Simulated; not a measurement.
# MgH2S2 (model structure): optical spectrum from first principles

Wanted: where MgH2S2 (model structure) starts to absorb, how strongly, and its refractive index. The structure is a model built here, which may or may not match a known phase. It was built so: All Mn replaced by Mg and O replaced by S in the P-3m1 structure of MnH2O2. The cell given below was relaxed beforehand with the program.

Calculated with an electronic-structure code; DFT, PBE, plane-wave PAW, default files, scalar-relativistic, independent-particle optical response without local fields.

Report form: the programs' logs are mostly left out.

**1. The structure**

It takes space group P-3m1 (No. 164, trigonal). The conventional cell has a = 4.003 Å, b = 4.003 Å, c = 6.238 Å, α = 90.00°, β = 90.00°, γ = 120.00°. S has 1 H at 1.35 Å and 3 Mg at 2.62 Å nearest. Nearest to Mg lie 6 S at 2.62 Å. H has 1 S at 1.35 Å nearest. All Mn replaced by Mg and O replaced by S in the P-3m1 structure of MnH2O2. Farther neighbours and most contacts between anions are not listed.

**2. Ground state and bands**

First the ground state: is it a metal or has it a gap?

This step: DFT, PBE, plane-wave PAW, default files, scalar-relativistic, ground state.

Contents of input.yaml:

```yaml
crystal:
  lattice:
    - [4.0031735463, 0.0, 0.0]
    - [-2.0015867732, 3.4668499869, 0.0]
    - [0.0, 0.0, 6.2381635894]
  atoms:
    - { symbol: S, position: [0.6666666667, 0.3333333333, 0.8018513762] }
    - { symbol: S, position: [0.3333333333, 0.6666666667, 0.1981486238] }
    - { symbol: Mg, position: [0.0, 0.0, 0.0] }
    - { symbol: H, position: [0.6666666667, 0.3333333333, 0.5850253777] }
    - { symbol: H, position: [0.3333333333, 0.6666666667, 0.4149746223] }
kpoints:
  mp_grid: { grid: [7, 7, 4] }
  band_path:
    path:
      - [[0.0, 0.0, 0.0], [0.5, 0.0, 0.0], [0.33333333, 0.33333333, 0.0], [0.0, 0.0, 0.0], [0.0, 0.0, 0.5], [0.5, 0.0, 0.5], [0.33333333, 0.33333333, 0.5], [0.0, 0.0, 0.5]]
      - [[0.5, 0.0, 0.5], [0.5, 0.0, 0.0]]
      - [[0.33333333, 0.33333333, 0.0], [0.33333333, 0.33333333, 0.5]]
    npoints: 7
scf:
  occupations: { method: fermi_dirac, width: 0.05 }
  n_extra_bands: 9
hamiltonian:
  xc: pbe
  pseudopotentials: { kind: paw }
output:
  forces: true
  stress: true
  populations: true
  write_bands: true
```

On the command line:

```
$ dft run input.yaml --threads 2 --pin off --max-ram 5120MiB --backend cpu --events-out ev --progress --plain --runs-dir out
```

It took 3.1 s on 2 threads of Arm Neoverse V1, shared host; peak memory 0.35 GiB.

Read-outs, printed or worked out from the files:

- free energy: -3762.8229 eV
- Fermi energy: 3.886 eV
- gap by band count: 3.501 eV
- electrons: 24
- symmetry operations: 12
- pressure: -0.001051 GPa
- gap on the k-mesh: 3.501 eV
- volume: 86.58 Å³
- gap on the path: 3.501 eV
- least direct gap on the path: 3.527 eV

There is a gap, 3.50 eV on the path, so no carriers' term is needed. The cell is left with a pressure of 0.0 GPa after its relaxation.

The electronic bands at the labelled points (eV, zero at the Fermi level; v1 is the highest filled band, c1 the lowest empty one):

| point | v4 | v3 | v2 | v1 | c1 | c2 | c3 | c4 |
| --- | --- | --- | --- | --- | --- | --- | --- | --- |
| Γ | -2.50 | -2.50 | -1.85 | -1.85 | 1.68 | 2.13 | 4.15 | 5.89 |
| 0.43 of the way | -3.58 | -2.88 | -2.79 | -1.83 | 2.69 | 3.02 | 4.27 | 5.38 |
| M | -4.61 | -3.71 | -3.30 | -1.94 | 2.42 | 3.44 | 4.27 | 5.63 |
| 0.57 of the way | -4.78 | -3.57 | -3.53 | -2.50 | 3.34 | 3.86 | 4.01 | 5.45 |
| K | -4.94 | -3.50 | -3.50 | -2.92 | 3.67 | 4.08 | 4.08 | 5.43 |
| 0.43 of the way | -4.14 | -3.75 | -2.79 | -2.25 | 3.23 | 3.74 | 4.27 | 4.80 |
| Γ | -2.50 | -2.50 | -1.85 | -1.85 | 1.68 | 2.13 | 4.15 | 5.89 |
| 0.43 of the way | -2.48 | -2.48 | -1.87 | -1.87 | 2.06 | 2.37 | 3.94 | 5.77 |
| A | -2.44 | -2.44 | -1.91 | -1.91 | 2.60 | 3.23 | 3.96 | 4.11 |
| 0.43 of the way | -3.36 | -2.80 | -2.66 | -1.95 | 3.40 | 3.47 | 3.67 | 4.20 |
| L | -4.17 | -3.48 | -3.20 | -2.11 | 2.90 | 3.06 | 3.22 | 4.82 |
| 0.57 of the way | -4.55 | -3.38 | -3.18 | -2.58 | 3.15 | 3.18 | 4.12 | 5.54 |
| H | -4.81 | -3.21 | -3.05 | -3.05 | 3.22 | 3.22 | 4.82 | 5.75 |
| 0.43 of the way | -3.91 | -3.48 | -2.59 | -2.41 | 3.25 | 3.28 | 4.33 | 4.77 |
| A | -2.44 | -2.44 | -1.91 | -1.91 | 2.60 | 3.23 | 3.96 | 4.11 |
| jump to L | -4.17 | -3.48 | -3.20 | -2.11 | 2.90 | 3.06 | 3.22 | 4.82 |
| 0.57 of the way | -4.46 | -3.59 | -3.27 | -2.01 | 2.47 | 3.06 | 4.62 | 5.36 |
| M | -4.61 | -3.71 | -3.30 | -1.94 | 2.42 | 3.44 | 4.27 | 5.63 |
| jump to K | -4.94 | -3.50 | -3.50 | -2.92 | 3.67 | 4.08 | 4.08 | 5.43 |
| 0.57 of the way | -4.86 | -3.23 | -3.23 | -3.10 | 3.54 | 3.54 | 4.29 | 5.54 |
| H | -4.81 | -3.21 | -3.05 | -3.05 | 3.22 | 3.22 | 4.82 | 5.75 |

**3. Spectrum**

With the density converged, the vertical transitions are summed over the zone.

This step: DFT, PBE, plane-wave PAW, default files, scalar-relativistic, independent-particle optical response without local fields.

input.yaml, the sections that differ from step 2:

```yaml
kpoints:
  mp_grid: { grid: [7, 7, 4] }
scf:
  occupations: { method: fixed }
output:
  optics:
    e_range: [0, 20]
    de: 0.05
    sigma: 0.15
    nscf_kmesh: { grid: [7, 7, 4] }
    bands: auto
# crystal, hamiltonian: as in step 2
```

Run time: 80 s. Hardware: 2 threads; peak memory 0.73 GiB; 2.7 min of CPU time.

This step gave:

```
electronic dielectric constant ε∞, mean over x, y and z (by symmetry where fewer were run)                                                          : 4.003
absorption onset, first axis (α over 10⁴ cm⁻¹, or the direct gap if that lies higher)                                                               : 3.527 eV
main peak of Im epsilon, first axis                                                                                                                 : 5.889 eV
photocurrent from vertical transitions in a film 500 nm thick on a perfect mirror (two passes), AM1.5G, no front reflection, all carriers collected : 0.3749 mA/cm²
least direct gap on the mesh                                                                                                                        : 3.527 eV
bands summed                                                                                                                                        : 62
spectra valid up to                                                                                                                                 : 34.28 eV
program's estimate of the k-sum error in Im epsilon                                                                                                 : 0.04 %
electrons in the f-sum                                                                                                                              : 15.50
```

The Im ε by photon energy; read off at these points:

| photon energy (eV) | E ∥ x or y | E ∥ z |
| --- | --- | --- |
| 3.00 | 0 | 0 |
| 3.50 | 0.144 | 9.9e-5 |
| 4.00 | 0.783 | 0.0104 |
| 4.50 | 1.46 | 0.0667 |
| 5.00 | 3.24 | 0.304 |
| 5.20 | 4.10 | 0.589 |
| 5.50 | 3.23 | 1.59 |
| 5.90 | 8.90 | 5.52 |
| 6.00 | 8.06 | 6.56 |
| 6.50 | 5.73 | 9.17 |
| 6.65 | 5.16 | 10.5 |
| 7.00 | 5.34 | 7.80 |
| 7.50 | 4.23 | 4.77 |
| 7.80 | 5.03 | 4.65 |
| 8.00 | 4.57 | 5.38 |
| 8.50 | 4.13 | 7.38 |
| 9.00 | 4.23 | 7.92 |
| 9.15 | 3.64 | 8.05 |
| 9.50 | 3.36 | 7.51 |
| 10.00 | 2.82 | 5.56 |
| 10.50 | 2.45 | 4.87 |
| 11.00 | 1.94 | 1.52 |
| 11.50 | 1.96 | 1.34 |
| 12.00 | 1.96 | 1.38 |
| 12.50 | 1.95 | 0.681 |
| 13.00 | 1.61 | 0.651 |
| 13.50 | 1.36 | 0.671 |
| 14.00 | 0.960 | 0.541 |
| 14.50 | 0.724 | 0.383 |
| 15.00 | 0.803 | 0.377 |
| 15.50 | 0.672 | 0.329 |
| 16.00 | 0.573 | 0.335 |
| 16.50 | 0.498 | 0.223 |
| 17.00 | 0.404 | 0.233 |
| 17.50 | 0.378 | 0.228 |
| 18.00 | 0.254 | 0.111 |
| 18.50 | 0.274 | 0.0952 |
| 19.00 | 0.279 | 0.0969 |
| 19.50 | 0.248 | 0.0814 |
| 20.00 | 0.227 | 0.0892 |

The Re ε by photon energy:

| photon energy (eV) | E ∥ x or y | E ∥ z |
| --- | --- | --- |
| 0 | 3.97 | 4.06 |
| 1 | 4.04 | 4.11 |
| 2 | 4.27 | 4.29 |
| 3 | 4.83 | 4.65 |
| 4 | 5.91 | 5.38 |
| 5 | 7.06 | 7.23 |
| 6 | 3.44 | 9.70 |
| 7 | 1.70 | 0.911 |
| 8 | 0.697 | 3.63 |
| 9 | -0.397 | 1.11 |
| 10 | -0.443 | -2.29 |
| 11 | -0.403 | -3.59 |
| 12 | -0.101 | -1.78 |
| 13 | -0.549 | -1.02 |
| 14 | -0.608 | -0.819 |
| 15 | -0.240 | -0.419 |
| 16 | -0.187 | -0.253 |
| 17 | -0.0184 | -0.0475 |
| 18 | 0.111 | 0.0391 |
| 19 | 0.214 | 0.206 |
| 20 | 0.291 | 0.313 |

The loss function −Im 1/ε at q → 0 has structure finer than the step of the table below, so its rows give means over 1 eV, whole bins alone (the curve runs from 0 to 20 eV). Peaks (eV: height): E ∥ x or y 17.9: 3.46; E ∥ z 17.9: 8.23.

Loss function −Im 1/ε at q → 0 against energy loss; means over each step:

| energy loss (eV) | E ∥ x or y | E ∥ z |
| --- | --- | --- |
| 3 | 3.4e-4 | 0 |
| 4 | 0.0202 | 5.3e-4 |
| 5 | 0.0558 | 0.00722 |
| 6 | 0.0988 | 0.0467 |
| 7 | 0.184 | 0.130 |
| 8 | 0.209 | 0.138 |
| 9 | 0.254 | 0.128 |
| 10 | 0.333 | 0.142 |
| 11 | 0.471 | 0.132 |
| 12 | 0.496 | 0.247 |
| 13 | 0.542 | 0.401 |
| 14 | 0.755 | 0.597 |
| 15 | 1.22 | 1.20 |
| 16 | 1.62 | 2.05 |
| 17 | 2.34 | 3.82 |
| 18 | 2.90 | 6.02 |
| 19 | 2.06 | 1.97 |

The reflectivity at normal incidence has structure finer than the step of the table below, so its rows give means over 0.5 eV, whole bins alone (the curve runs from 0 to 20 eV). Peaks (eV: height): E ∥ x or y 5.90: 34.0, 9.05: 31.1, 13.85: 35.8, 15.20: 27.9; E ∥ z 6.75: 37.8, 11.00: 72.3, 12.55: 70.5, 16.35: 46.8, 17.65: 41.0.

Reflectivity at normal incidence against photon energy; means over each step:

| photon energy (eV) | E ∥ x or y (%) | E ∥ z (%) |
| --- | --- | --- |
| 0.5 | 11.1 | 11.4 |
| 1.0 | 11.3 | 11.5 |
| 1.5 | 11.6 | 11.8 |
| 2.0 | 12.1 | 12.2 |
| 2.5 | 12.9 | 12.7 |
| 3.0 | 14.1 | 13.4 |
| 3.5 | 16.3 | 14.4 |
| 4.0 | 17.8 | 15.8 |
| 4.5 | 20.6 | 17.9 |
| 5.0 | 23.2 | 21.1 |
| 5.5 | 24.5 | 26.3 |
| 6.0 | 32.0 | 31.7 |
| 6.5 | 27.9 | 34.9 |
| 7.0 | 26.0 | 34.8 |
| 7.5 | 23.6 | 24.4 |
| 8.0 | 26.3 | 25.2 |
| 8.5 | 25.9 | 32.0 |
| 9.0 | 29.5 | 35.5 |
| 9.5 | 28.3 | 43.7 |
| 10.0 | 27.9 | 45.1 |
| 10.5 | 29.3 | 54.8 |
| 11.0 | 25.3 | 70.0 |
| 11.5 | 22.7 | 59.0 |
| 12.0 | 21.8 | 55.0 |
| 12.5 | 27.2 | 67.1 |
| 13.0 | 28.4 | 57.6 |
| 13.5 | 32.4 | 51.9 |
| 14.0 | 35.1 | 54.9 |
| 14.5 | 31.9 | 56.4 |
| 15.0 | 26.1 | 49.9 |
| 15.5 | 26.1 | 43.9 |
| 16.0 | 26.7 | 42.4 |
| 16.5 | 24.8 | 43.7 |
| 17.0 | 23.0 | 33.1 |
| 17.5 | 21.9 | 35.8 |
| 18.0 | 18.4 | 33.0 |
| 18.5 | 11.1 | 20.3 |
| 19.0 | 11.4 | 13.9 |
| 19.5 | 9.88 | 10.5 |

The refractive index n and extinction k by photon energy:

| photon energy (eV) | n, E ∥ x or y | k, E ∥ x or y | n, E ∥ z | k, E ∥ z |
| --- | --- | --- | --- | --- |
| 0 | 1.99 | 0 | 2.01 | 0 |
| 1 | 2.01 | 0 | 2.03 | 0 |
| 2 | 2.07 | 0 | 2.07 | 0 |
| 3 | 2.20 | 0 | 2.16 | 0 |
| 4 | 2.44 | 0.161 | 2.32 | 0.00225 |
| 5 | 2.72 | 0.595 | 2.69 | 0.0566 |
| 6 | 2.47 | 1.63 | 3.27 | 1.00 |
| 7 | 1.91 | 1.40 | 2.09 | 1.86 |
| 8 | 1.63 | 1.40 | 2.25 | 1.20 |
| 9 | 1.39 | 1.52 | 2.13 | 1.86 |
| 10 | 1.10 | 1.28 | 1.36 | 2.04 |
| 11 | 0.887 | 1.09 | 0.393 | 1.93 |
| 12 | 0.966 | 1.02 | 0.487 | 1.42 |
| 13 | 0.759 | 1.06 | 0.308 | 1.06 |
| 14 | 0.514 | 0.934 | 0.285 | 0.949 |
| 15 | 0.547 | 0.734 | 0.269 | 0.701 |
| 16 | 0.456 | 0.628 | 0.289 | 0.580 |
| 17 | 0.439 | 0.460 | 0.308 | 0.378 |
| 18 | 0.441 | 0.288 | 0.280 | 0.199 |
| 19 | 0.532 | 0.262 | 0.466 | 0.104 |
| 20 | 0.575 | 0.197 | 0.565 | 0.0790 |

At chosen wavelengths:

| wavelength (nm) | n xy | k xy | R (%) xy | 1/α xy | n z | k z | R (%) z | 1/α z |
| --- | --- | --- | --- | --- | --- | --- | --- | --- |
| 1550 | 2.00 | 0.000 | 11.2 | over 1 mm | 2.02 | 0.000 | 11.5 | over 1 mm |
| 1064 | 2.02 | 0.000 | 11.4 | over 1 mm | 2.03 | 0.000 | 11.6 | over 1 mm |
| 800 | 2.04 | 0.000 | 11.6 | over 1 mm | 2.05 | 0.000 | 11.8 | over 1 mm |
| 450 | 2.15 | 0.000 | 13.4 | over 1 mm | 2.13 | 0.000 | 13.0 | over 1 mm |
| 308 | 2.44 | 0.163 | 17.7 | 150 nm | 2.33 | 0.003 | 15.9 | 9.7 µm |
| 248 | 2.72 | 0.594 | 23.4 | 33 nm | 2.69 | 0.056 | 21.0 | 349 nm |
| 193 | 2.03 | 1.524 | 29.4 | 10 nm | 3.03 | 1.395 | 33.3 | 11 nm |

Rows near the edge hang on the gap, which this functional as a rule makes too small, and phonon-assisted absorption is left out.

A film 1 µm thick would pass 78 % of daylight and look colourless in transmission (x = 0.315, y = 0.331).

At 1064 nm the birefringence n(z) − n(x) is +0.016: the crystal is uniaxial positive at this level.

The f-sum over the summed bands holds 15.5 of the cell's 24 electrons outside the frozen cores, 12 of which lie in bands more than 12 eV below the Fermi level, whose transitions come at higher energies. Up to 20 eV the strength has a mean oscillator energy of 8.3 eV, well above the main peak, so higher transitions carry much of it.

**4. Static response with local fields**

A static field by perturbation theory: the induced potential is included, and the Born charges come with it.

This step: DFT, PBE, plane-wave PAW, default files, scalar-relativistic, static field response by perturbation theory with local fields.

input.yaml: that of step 3 with these lines changed.

```diff
@@ -18,8 +18,2 @@
   pseudopotentials: { kind: paw }
-output:
-  optics:
-    e_range: [0, 20]
-    de: 0.05
-    sigma: 0.15
-    nscf_kmesh: { grid: [7, 7, 4] }
-    bands: auto
+dielectric: {}
```

Wall time 43 s (2 threads); peak memory 0.62 GiB.

Read-outs, printed or worked out from the files:

```
electronic dielectric constant ε∞, mean over x, y and z (by symmetry where fewer were run) : 3.562
```

ε∞ with local fields:

```
3.68 0.00 0.00
0.00 3.68 0.00
0.00 0.00 3.33
```

Diagonal elements. Born, by row:

| atom | Z*xx (e) | Z*yy (e) | Z*zz (e) |
| --- | --- | --- | --- |
| S1 | -1.213 | -1.213 | -0.831 |
| S2 | -1.213 | -1.213 | -0.831 |
| Mg3 | 2.362 | 2.362 | 1.469 |
| H4 | 0.032 | 0.032 | 0.096 |
| H5 | 0.032 | 0.032 | 0.096 |

The principal values of the ε∞ with local fields are 3.33, 3.68 and 3.68.

**5. Results**

```yaml
gap_on_the_path: 3.50 eV
least_direct_gap_on_the_path: 3.53 eV
electronic_dielectric_constant_eps_infinity_mean_over_x_y_and_z_by_symmetry_where_fewer_were_run_independent_particles: 4.00
absorption_onset_first_axis_alpha_over_1e4_cm_minus1_or_the_direct_gap_if_that_lies_higher: 3.53 eV
main_peak_of_im_epsilon_first_axis: 5.89 eV
photocurrent_from_vertical_transitions_in_a_film_500_nm_thick_on_a_perfect_mirror_two_passes_am1p5g_no_front_reflection_all_carriers_collected: 0.375 mA/cm²
electronic_dielectric_constant_eps_infinity_mean_over_x_y_and_z_by_symmetry_where_fewer_were_run_static_response_with_local_fields: 3.56
```

In words: At this level (PBE, independent particles) MgH2S2 has a mean ε∞ = 4.00 (3.56 with local fields) and n = 2.00 at 1550 nm (E ∥ x); absorption sets in near 3.5 eV, and Im ε peaks at 5.9 eV (E ∥ x). The gap on the path, 3.50 eV, is indirect by a hair: the least direct gap lies 26 meV higher. Absorption passes 10⁴ cm⁻¹ from the direct gap on, 3.53 eV, in the ultraviolet, so the visible is passed. Distinct maxima of Im ε, read by a parabola through the highest points, lie at 5.21 eV (4.1), 5.89 eV (8.9), 7.79 eV (5.0) and 8.86 eV (4.5) for E ∥ x or y. The static values by axis are 3.97 (xy), 4.06 (z). The f-sum over the summed bands holds 15.5 of the cell's 24 electrons outside the frozen cores, 12 of which lie in bands more than 12 eV below the Fermi level, whose transitions come at higher energies. Up to 20 eV the strength has a mean oscillator energy of 8.3 eV, well above the main peak, so higher transitions carry much of it. A film 1 µm thick would pass 78 % of daylight and look colourless in transmission (x = 0.315, y = 0.331). At 1064 nm the birefringence n(z) − n(x) is +0.016: the crystal is uniaxial positive at this level. In the base spectrum excitons and phonon-assisted transitions are missing, and so are local fields; PBE gaps are as a rule too small, which pulls the onset down and ε∞ up. In the base run ε includes the program's bounded estimate of what the bands above those summed add.

[Logs are printed without paths, hosts, clocks, repeated set-up lines and the standing remarks that a program may print on its own settings, such as how far it seeks lower states.]

[Hosts, paths, dates, database ids (printed as entryN), source tags and the programs' standing remarks are cut or masked in the printed files.]
